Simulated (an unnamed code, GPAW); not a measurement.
MgTe (F-43m):

```cif
data_structure
_symmetry_space_group_name_H-M 'F-43m'
_symmetry_Int_Tables_number 216
_cell_length_a 6.4640
_cell_length_b 6.4640
_cell_length_c 6.4640
_cell_angle_alpha 90.000
_cell_angle_beta 90.000
_cell_angle_gamma 90.000
_cell_volume 270.09
loop_
_atom_site_label
_atom_site_type_symbol
_atom_site_symmetry_multiplicity
_atom_site_Wyckoff_symbol
_atom_site_fract_x
_atom_site_fract_y
_atom_site_fract_z
_atom_site_occupancy
Te1 Te 4 d 0.25000 0.25000 0.75000 1
Mg1 Mg 4 a 0.00000 0.00000 0.00000 1
```

Problem. How large are the leading components of χ(2) far below the gap, by density functional theory with LDA and PBE, without spin-orbit coupling?

Solution. By program:

| component | GPAW, LDA, without local fields, mesh 8×8×8 (pm/V) | unnamed code, PBE, with local fields (pm/V) |
| --- | --- | --- |
| xyz | 39.3 | 33.3 |

Sizes are given without sign. The space group F-43m has no centre of inversion. The columns differ in physics, since local fields as a rule lower χ(2), and sums over mesh points converge slowly, so differences of tens of per cent are common.

Measured cost of this study's runs, whether or not they are used above (MgTe, 2 atoms), on shared hosts:

| program | run | level | k-mesh | cutoff | hardware | wall time |
| --- | --- | --- | --- | --- | --- | --- |
| unnamed code | SCF and bands | PBE | 6×6×6 | 420 eV | 4 threads of Intel Xeon Platinum 8259CL at 2.50GHz (Skylake/Cascade Lake) | 1.5 s |
| unnamed code | dielectric response | PBE | 6×6×6 | 420 eV | 4 threads of Intel Xeon Platinum 8259CL at 2.50GHz (Skylake/Cascade Lake) | 61 s |

Each time is that of one step. Some steps read the files of earlier runs, which need not all be listed here.

[Logs are printed without paths, hosts, clocks, repeated set-up lines and the standing remarks that a program may print on its own settings, such as how far it seeks lower states.]
